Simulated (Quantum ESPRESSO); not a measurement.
## Bands by layer and vacuum level of trilayer T-SnS2

How far below the vacuum do the levels of trilayer T-SnS2 lie, and where along the normal do they sit?

Main program and level: Quantum ESPRESSO 7.5; DFT, PBEsol, plane waves, ultrasoft GBRV pseudopotentials, scalar-relativistic, in the first sound run; inputs show where later runs differ.

Report form: the programs' logs are mostly left out.

The database entry behind the starting cell differs from later determinations by our own check (c about 0.5 % short), so it need not match the best structure at ambient conditions.

### Step 1. Starting point

It takes space group P-3m1 (No. 164, trigonal). Conventional cell: a = 3.639 Å, b = 3.639 Å, c = 5.868 Å, α = 90.00°, β = 90.00°, γ = 120.00°. Sn has 6 S at 2.56 Å nearest. Nearest to S lie 3 Sn at 2.56 Å. Farther neighbours and most contacts between anions are not listed.

### Step 2. The crystal that the slab is cut from

The crystal itself, as given and without relaxation, is the reference for what the surface changes.

scf.in reads:

```
&control
  calculation = 'scf'
  prefix = 'pes'
  outdir = './tmp'
  pseudo_dir = './pp'
  tprnfor = .true.
  tstress = .true.
/
&system
  ibrav = 0
  nat = 3
  ntyp = 2
  ecutwfc = 40.0
  ecutrho = 200.0
  occupations = 'smearing'
  nbnd = 17
  smearing = 'fd'
  degauss = 0.00147
/
&electrons
  conv_thr = 1.8e-08
  mixing_beta = 0.5
  electron_maxstep = 120
/
ATOMIC_SPECIES
Sn 118.7100 sn_pbesol_v1.4.uspp.F.UPF
S 32.0600 s_pbesol_v1.4.uspp.F.UPF
CELL_PARAMETERS angstrom
 3.639000000 0.000000000 0.000000000
 -1.819500000 3.151466444 0.000000000
 0.000000000 0.000000000 5.868000000
ATOMIC_POSITIONS crystal
Sn 0.000000000 0.000000000 0.000000000
S 0.666666667 0.333333333 0.750000000
S 0.333333333 0.666666667 0.250000000
K_POINTS automatic
6 6 4 0 0 0
```

On the command line:

```bash
OMP_NUM_THREADS=1 mpirun -n 4 pw.x -nk 4 -in scf.in > scf.out
```

The job ended after 5.9 s (4 MPI ranks of Arm Neoverse V1, shared host).

A gap read on the k-mesh alone can miss the band edges.

This step gave:

```yaml
free_energy: -2816.6783 eV
fermi_energy: 7.216 eV
pressure: 1.167 GPa
gap_on_the_k_mesh: 1.365 eV
```

At this level the gap is 1.37 eV on the k-mesh of the self-consistent run, which can miss the band edges.

### Step 3. Relaxation

System of this step: SnS2. The cell holds 9 atoms: 6 S and 3 Sn. Its edges and angles: a = 3.639 Å, b = 3.639 Å, c = 29.670 Å, α = 90.0°, β = 90.0°, γ = 120.0°. It derives from SnS2. How the cell was made: sheets cut from a layered crystal; 3 sheets. Regions: L1, 1 atom (1 S); L2, 1 atom (1 Sn); L3, 1 atom (1 S); mid, 1 atom (1 Sn); rest, 5 atoms (4 S and 1 Sn). Vacuum lies along c.

Levels and vacuum steps follow bond lengths, so the atoms are relaxed first. A dispersion term is on, which sets the spacing of the sheets.

relax.in reads:

```
&control
  calculation = 'relax'
  prefix = 'pes'
  outdir = './tmp'
  pseudo_dir = './pp'
  tprnfor = .true.
  nstep = 45
  forc_conv_thr = 0.00117
/
&system
  ibrav = 0
  nat = 9
  ntyp = 2
  ecutwfc = 40.0
  ecutrho = 200.0
  occupations = 'smearing'
  nbnd = 48
  smearing = 'fd'
  degauss = 0.00147
  vdw_corr = 'dft-d3'
  dftd3_version = 4
/
&electrons
  conv_thr = 5.4e-08
  mixing_beta = 0.3
  electron_maxstep = 120
  mixing_mode = 'local-TF'
/
&ions
/
ATOMIC_SPECIES
S 32.0600 s_pbesol_v1.4.uspp.F.UPF
Sn 118.7100 sn_pbesol_v1.4.uspp.F.UPF
CELL_PARAMETERS angstrom
 3.639000000 0.000000000 0.000000000
 -1.819500000 3.151466444 0.000000000
 0.000000000 0.000000000 29.670000000
ATOMIC_POSITIONS crystal
S 0.333333333 0.666666667 0.747219414
Sn 0.000000000 0.000000000 0.697775531
S 0.666666667 0.333333333 0.648331648
S 0.333333333 0.666666667 0.549443883
Sn 0.000000000 0.000000000 0.500000000
S 0.666666667 0.333333333 0.450556117
S 0.333333333 0.666666667 0.351668352
Sn 0.000000000 0.000000000 0.302224469
S 0.666666667 0.333333333 0.252780586
K_POINTS automatic
6 6 1 0 0 0
```

On the command line:

```bash
OMP_NUM_THREADS=1 mpirun -n 4 pw.x -nk 4 -in relax.in > relax.out
```

Run time: 17 min. Hardware: 4 MPI ranks.

Relaxation path:

```tsv
step	energy less that of the first step (eV)	largest force (eV/Å)
1	0.0000	0.1156
2	-0.0011	0.0991
3	-0.0019	0.0806
4	-0.0028	0.0543
5	-0.0034	0.0484
6	-0.0036	0.0583
7	-0.0040	0.0661
8	-0.0045	0.0737
9	-0.0054	0.0823
10	-0.0068	0.0931
11	-0.0089	0.1061
12	-0.0119	0.1195
13	-0.0162	0.1344
14	-0.0217	0.1574
15	-0.0273	0.1753
16	-0.0303	0.1553
17	-0.0338	0.0922
18	-0.0356	0.0128
19	-0.0357	0.0039
```

The atoms that moved most (Å):

```tsv
atom	dx	dy	dz	length
S3	0.000	0.000	-0.297	0.297
S7	0.000	0.000	0.297	0.297
Sn8	0.000	0.000	0.294	0.294
Sn2	0.000	0.000	-0.294	0.294
S1	0.000	0.000	-0.289	0.289
S9	0.000	0.000	0.289	0.289
```

Final coordinates:

```cif
data_structure
_symmetry_space_group_name_H-M 'P 1'
_symmetry_Int_Tables_number 1
_cell_length_a 3.6390
_cell_length_b 3.6390
_cell_length_c 29.6700
_cell_angle_alpha 90.000
_cell_angle_beta 90.000
_cell_angle_gamma 120.000
_cell_volume 340.26
loop_
_atom_site_label
_atom_site_type_symbol
_atom_site_fract_x
_atom_site_fract_y
_atom_site_fract_z
_atom_site_occupancy
S1 S 0.33333 0.66667 0.73748 1
Sn2 Sn 0.00000 0.00000 0.68787 1
S3 S 0.66667 0.33333 0.63831 1
S4 S 0.33333 0.66667 0.54951 1
Sn5 Sn 0.00000 0.00000 0.50000 1
S6 S 0.66667 0.33333 0.45049 1
S7 S 0.33333 0.66667 0.36169 1
Sn8 Sn 0.00000 0.00000 0.31213 1
S9 S 0.66667 0.33333 0.26252 1
```

This step gave:

```
free energy       : -8452.1963 eV
Fermi energy      : 2.045 eV
gap on the k-mesh : 1.372 eV
```

The relaxation ends 4.0 meV an atom lower, with a largest force of 0.0039 eV/Å.

### Step 4. Self-consistent run

The self-consistent run comes first.

scf.in reads:

```
&control
  calculation = 'scf'
  prefix = 'pes'
  outdir = './tmp'
  pseudo_dir = './pp'
  tprnfor = .true.
/
&system
  ibrav = 0
  nat = 9
  ntyp = 2
  ecutwfc = 40.0
  ecutrho = 200.0
  occupations = 'smearing'
  nbnd = 51
  smearing = 'fd'
  degauss = 0.00147
/
&electrons
  conv_thr = 5.4e-08
  mixing_beta = 0.3
  electron_maxstep = 120
  mixing_mode = 'local-TF'
/
ATOMIC_SPECIES
S 32.0600 s_pbesol_v1.4.uspp.F.UPF
Sn 118.7100 sn_pbesol_v1.4.uspp.F.UPF
CELL_PARAMETERS angstrom
 3.638999790 0.000000000 0.000000000
 -1.819499890 3.151464790 0.000000000
 0.000000000 0.000000000 29.669998890
ATOMIC_POSITIONS crystal
S 0.333333330 0.666666670 0.737481100
Sn 0.000000000 0.000000000 0.687873520
S 0.666666670 0.333333330 0.638305830
S 0.333333330 0.666666670 0.549509420
Sn 0.000000000 0.000000000 0.500000000
S 0.666666670 0.333333330 0.450490580
S 0.333333330 0.666666670 0.361694170
Sn 0.000000000 0.000000000 0.312126480
S 0.666666670 0.333333330 0.262518900
K_POINTS automatic
12 12 1 0 0 0
```

On the command line:

```bash
OMP_NUM_THREADS=1 mpirun -n 4 pw.x -nk 4 -in scf.in > scf.out
```

Elapsed: 2.1 min, on 4 MPI ranks; 8.3 min of CPU time.

This step gave:

```yaml
free_energy: -8449.9823 eV
fermi_energy: 1.854 eV
gap_on_the_k_mesh: 1.309 eV
```

### Step 5. Planar potential and vacuum level

pp.x writes the bare plus Hartree potential and average.x takes its planar mean, whose flat part in the vacuum is the vacuum level.

pp.in reads:

```
&inputpp
  prefix = 'pes'
  outdir = './tmp'
  filplot = 'v.dat'
  plot_num = 11
/
```

average.in reads:

```
1
v.dat
1.0
400
3
3.779
```

On the command line:

```bash
OMP_NUM_THREADS=1 pp.x -in pp.in > pp.out
OMP_NUM_THREADS=1 average.x < average.in > average.out
```

Elapsed: 2.5 s, on 1 MPI rank.

This step gave:

- ionisation potential, upper face: 6.503 eV
- upper vacuum level less the lowest empty level (Kohn–Sham affinity): 5.194 eV
- ionisation potential, lower face: 6.503 eV

The planar mean, electrostatic potential oscillates, so the rows of the table below give means over windows of 1 Å about each position, cut where the curve ends. Its maxima inside the range that stand out by 2 % of the span (Å: eV): 8.4: -4.98, 10.1: -5.00, 12.0: 5.25, 14.0: -5.05, 15.7: -5.05, 17.7: 5.25, 19.6: -5.00, 21.3: -4.98. Its minima: 7.9: -9.11, 9.3: -12.5, 10.7: -9.16, 13.4: -9.17, 14.8: -12.6, 16.2: -9.17, 19.0: -9.16, 20.4: -12.5, 21.8: -9.11.

From the valence-band maximum. The planar mean, electrostatic potential by z; means over each step:

z (Å), planar mean, electrostatic potential (eV) and a bar from the least value:
```
        0        6.5 ##############################
        1        6.5 ##############################
        2        6.5 ##############################
        3        6.5 ##############################
        4        6.5 ##############################
        5        6.5 ##############################
        6        6.3 ##############################
        7        1.9 ######################
        8       -7.2 ######
        9      -10.0 #
       10       -7.2 ######
       11       -4.9 ##########
       12        4.6 ###########################
       13       -3.7 ############
       14       -7.0 ######
       15      -10.5 
       16       -7.2 ######
       17        0.7 ####################
       18        3.2 ########################
       19       -7.1 ######
       20       -9.0 ###
       21       -7.8 #####
       22       -6.2 ########
       23        4.7 ###########################
       24        6.4 ##############################
       25        6.5 ##############################
       26        6.5 ##############################
       27        6.5 ##############################
       28        6.5 ##############################
       29        6.5 ##############################
```

### Step 6. Bands by layer

The bands are solved at chosen points on the fixed potential, and their plane-wave coefficients give each state's share by layer.

bands.in, as its differences from scf.in of step 4:

```diff
@@ -1,3 +1,3 @@
 &control
-  calculation = 'scf'
+  calculation = 'bands'
   prefix = 'pes'
@@ -5,3 +5,3 @@
   pseudo_dir = './pp'
-  tprnfor = .true.
+  verbosity = 'high'
 /
@@ -23,2 +23,3 @@
   mixing_mode = 'local-TF'
+  diago_full_acc = .true.
 /
@@ -41,3 +42,12 @@
 S 0.666666670 0.333333330 0.262518900
-K_POINTS automatic
-12 12 1 0 0 0
+K_POINTS crystal
+48
+ 0.33333333 0.33333333 0.00000000 1
+ 0.31666667 0.31666667 0.00000000 1
+ 0.30000000 0.30000000 0.00000000 1
+ 0.28333333 0.28333333 0.00000000 1
+ 0.26666667 0.26666667 0.00000000 1
+ 0.25000000 0.25000000 0.00000000 1
+ ! [... 40 more points ...]
+ 0.36666667 0.26666667 0.00000000 1
+ 0.35000000 0.30000000 0.00000000 1
```

On the command line:

```bash
OMP_NUM_THREADS=1 mpirun -n 4 pw.x -nk 4 -in bands.in > bands.out
```

Wall time 3.6 min (4 MPI ranks).

A(k,E), total over k along the path and E. Zero: valence-band maximum.

Values in eV⁻¹, 12 rows by 16 columns, each cell a mean:
```
1.3 1.4 1.7 2.5 3.8 3.8 4.2 4.1 3.3 2.5 2.3 2.1 2.1 2.7 1.6 1.3
0.3 0.3 0.3 0.4 0.8 2.3 2.5 2.6 1.7 0.7 0.7 1.1 1.3 0.5 0.3 0.3
1.5 1.6 2.0 2.3 2.3 2.4 2.2 2.3 2.3 1.6 0.7 0.3 0.3 0.4 1.2 1.5
1.1 1.0 0.7 0.5 0.4 0.6 1.2 0.8 0.5 1.2 2.1 2.2 2.0 2.2 1.5 1.1
0.3 0.3 0.4 0.5 0.6 0.7 0.9 0.8 0.7 0.6 0.6 0.8 0.9 0.5 0.4 0.3
2.3 2.5 2.6 2.8 4.1 5.8 8.1 6.7 4.3 3.9 3.8 3.5 3.4 2.9 2.4 2.3
2.7 2.4 3.0 4.2 4.0 5.4 3.9 5.1 5.7 3.8 2.3 2.3 2.4 2.6 2.8 2.7
0.9 2.2 2.7 2.5 3.9 1.6 0.7 1.0 2.5 3.3 4.0 4.0 4.0 3.3 2.1 0.9
4.7 3.7 3.3 3.3 1.0 0.3 0.2 0.3 0.6 2.0 1.7 1.2 1.0 2.0 3.4 4.7
2.7 2.5 1.8 0.6 0.6 1.0 1.0 1.0 0.8 0.6 1.5 2.2 2.1 2.2 2.6 2.7
0.3 0.4 0.7 2.0 2.0 1.6 1.5 1.5 1.8 2.1 1.2 0.5 0.7 0.6 0.4 0.3
1.0 1.9 2.1 0.6 0.2 0.2 0.2 0.2 0.2 0.4 1.5 2.2 1.8 1.7 1.4 1.0
```
Columns: k along the path (Å⁻¹) from 0 to 2.72; rows upwards: E (eV) from -7.17 to 5.37.

A(k,E), top over k along the path and E. Zero: valence-band maximum.

Ten even steps from '_' (0.02 eV⁻¹) to '@' (2.08 eV⁻¹), each cell a mean:
```
::..::::::--==++====++######**==::................::--::..::
______________..----::......::::----::::--::::::::..________
__________________..--::....--::..__________....____________
____________________..::--::..______________________________
..........::::------::::::::::--::..____________________....
....::::::......____..::::::......::::..__________..::::....
________________________..__________..::::::::::::--..______
__________________________________________..::::..__________
____________________________________________________________
______............::--======----::::::............__________
::::----::::::--++****%%@@@@**==------==============----::::
----::::::--==++====**++==++##**==::::::::::::::::----------
......::------::::++--......--==++++==::::..................
____..::::....::++::__________::::::--==========----::______
....::::::::--==::______________::::....::::::----------....
====----------..__________________..::..__________..----====
++++==----::..______________________..::::..______....--++++
..........__________..........__________..::::::::::::::....
______________..::::::......::::::..________......__________
__________..--::..................::--..____________________
______..::::..________________________::::..________________
..::----..______________________________..------::::::::....
```
Columns: k along the path (Å⁻¹) from 0 to 2.72; rows upwards: E (eV) from -7.17 to 5.37.

A(k,E), middle over k along the path and E. Zero: valence-band maximum.

Ten even steps from '0' (0.04 eV⁻¹) to '9' (3.34 eV⁻¹), each cell a mean:
```
211222343355555321110011122222
000000013311111222222222220000
000000000131113210000111000000
000000000013331000000000000000
111111222222222221000000000111
001121110011111111111000012100
110000000000100000112222221111
000000000000000000000111100000
000000000000000000000000000000
111112222334443333221111000111
222222124568986433344433332222
111112444355456531112222233211
211223322442113454321111111122
001222124310001223443332221000
112222233000000021122333432211
443332320000000001110000023234
443223100000000000111100012344
222210000011111000011211122222
000000011100000111000011110000
000001221111111112210000000000
000022100000000000122100000000
112210000000000000001222222111
```
Columns: k along the path (Å⁻¹) from 0 to 2.72; rows upwards: E (eV) from -7.17 to 5.37.

Peaks of A(k,E) at the labelled points: for each region the eleven nearest the zero at most, each over 6 % of that point's highest, and the highest may be left out; weight and spread sum the levels within three half widths or 0.3 eV, so near peaks share levels. Peaks of the spectral function, the first 40 of 78 rows:

```tsv
point	weight on	E (eV)	A (1/eV)	weight near the peak	rms spread of levels (eV)
K	total	-3.75	7.207	9	0.314
K	total	-1.55	3.732	4	0.3
K	total	-0.95	3.977	4	0.27
K	total	-0.43	3.756	4	0.27
K	total	1.83	1.917	2	0.277
K	total	2.39	2.037	3	0.45
K	total	2.93	1.906	2	0.274
K	total	5.33	3.521	2	0
K	top	-3.99	1.479	1.646	0.244
K	top	-3.73	1.502	1.579	0.225
K	top	-1.55	0.665	0.898	0.29
K	top	-0.97	1.027	1.192	0.414
K	top	-0.45	0.613	0.858	0.256
K	top	1.85	0.309	0.443	0.258
K	top	2.39	0.555	0.617	0.393
K	top	2.91	0.36	0.476	0.264
K	top	5.33	0.72	0.384	0
K	middle	-4.33	1.921	1.582	0.242
K	middle	-3.75	2.313	2.799	0.354
K	middle	-1.57	1.335	0.783	0
K	middle	-0.43	1.395	0.898	0.144
K	middle	1.83	0.744	0.451	0.098
K	middle	2.93	0.739	0.45	0.097
K	middle	5.31	1.192	0.732	0
Γ	total	-5.85	1.883	2	0.268
Γ	total	-5.33	2.006	3	0.459
Γ	total	-4.75	1.878	2	0.294
Γ	total	-1.91	2.194	1	0
Γ	total	-0.77	11.59	14	0.264
Γ	total	-0.39	11.48	13	0.233
Γ	total	1.93	2.115	2	0.265
Γ	total	2.47	2.331	3	0.426
Γ	total	2.99	2.668	5	0.412
Γ	total	3.49	5.081	4	0.225
Γ	total	5.15	7.196	6	0.131
Γ	top	-5.83	0.302	0.453	0.247
Γ	top	-5.33	0.572	0.657	0.404
Γ	top	-4.75	0.399	0.519	0.287
Γ	top	-1.91	0.389	0.171	0
Γ	top	-0.75	2.129	2.703	0.267
```

States with weight above 0.08 nearest the zero at K of the zone, within the window kept, -7.4 to 5.4 eV (levels that the program groups as degenerate share a row):

```tsv
E (eV)	weight, total	weight, top	weight, middle
-3.82	1.00	0.12	0.52
-3.71	2.00	0.43	0.79
-3.57	1.00	0.27	0.00
-3.35	1.00	0.16	0.43
-1.56	2.00	0.33	0.78
-0.96	2.00	0.56	0.07
-0.42	2.00	0.29	0.83
1.83	1.00	0.14	0.44
2.38	1.00	0.30	0.01
2.93	1.00	0.17	0.43
```

States with weight above 0.08 nearest the zero at Γ of the zone, within the window kept, -7.4 to 5.4 eV (levels that the program groups as degenerate share a row):

```tsv
E (eV)	weight, total	weight, top	weight, middle
-1.93	1.00	0.17	0.33
-1.10	1.00	0.28	0.07
-0.87	2.00	0.11	1.31
-0.79	2.00	0.44	0.10
-0.73	2.00	0.43	0.58
-0.48	2.00	0.38	1.06
-0.36	2.00	0.59	0.05
-0.30	2.00	0.31	0.76
-0.21	1.00	0.17	0.38
1.93	1.00	0.20	0.35
```

States with weight above 0.08 nearest the zero at M of the zone, within the window kept, -7.4 to 5.4 eV (levels that the program groups as degenerate share a row):

```tsv
E (eV)	weight, total	weight, top	weight, middle
-1.98	1.00	0.21	0.35
-1.21	1.00	0.14	0.39
-0.81	1.00	0.28	0.05
-0.80	1.00	0.14	0.51
-0.79	1.00	0.19	0.35
-0.56	1.00	0.27	0.01
-0.36	1.00	0.14	0.43
1.31	1.00	0.31	0.04
1.34	1.00	0.17	0.42
1.58	1.00	0.17	0.48
```

### Step 7. With spin–orbit coupling: self-consistent run

This step: DFT, PBEsol, plane waves, norm-conserving PseudoDojo pseudopotentials, with spin-orbit coupling (Quantum ESPRESSO 7.5).

Spin–orbit coupling splits and shifts levels of heavy atoms, so the bands are solved again with spinors.

scf.in, as its differences from that of step 4:

```diff
@@ -11,8 +11,10 @@
   ntyp = 2
-  ecutwfc = 40.0
-  ecutrho = 200.0
+  ecutwfc = 72.0
+  ecutrho = 288.0
   occupations = 'smearing'
-  nbnd = 51
+  nbnd = 102
   smearing = 'fd'
   degauss = 0.00147
+  noncolin = .true.
+  lspinorb = .true.
 /
@@ -25,4 +27,4 @@
 ATOMIC_SPECIES
-S 32.0600 s_pbesol_v1.4.uspp.F.UPF
-Sn 118.7100 sn_pbesol_v1.4.uspp.F.UPF
+S 32.0600 S.upf
+Sn 118.7100 Sn.upf
 CELL_PARAMETERS angstrom
```

On the command line:

```bash
OMP_NUM_THREADS=1 mpirun -n 4 pw.x -nk 4 -in scf.in > scf.out
```

Wall time 19 min (4 MPI ranks); 74 min of CPU time.

Numbers from this step:

```yaml
free_energy: -8218.0320 eV
fermi_energy: 2.268 eV
gap_on_the_k_mesh: 1.303 eV
```

[end of part 1 of 2]

[Logs are printed without paths, hosts, clocks, repeated set-up lines and the standing remarks that a program may print on its own settings, such as how far it seeks lower states.]

[Hosts, paths, dates, database ids (printed as entryN), source tags and the programs' standing remarks are cut or masked in the printed files.]

[Maps of the electrostatic potential energy from the unnamed code leave out the sawtooth potential of an applied field or a dipole correction, so their vacuum need not be flat; work functions include it.]
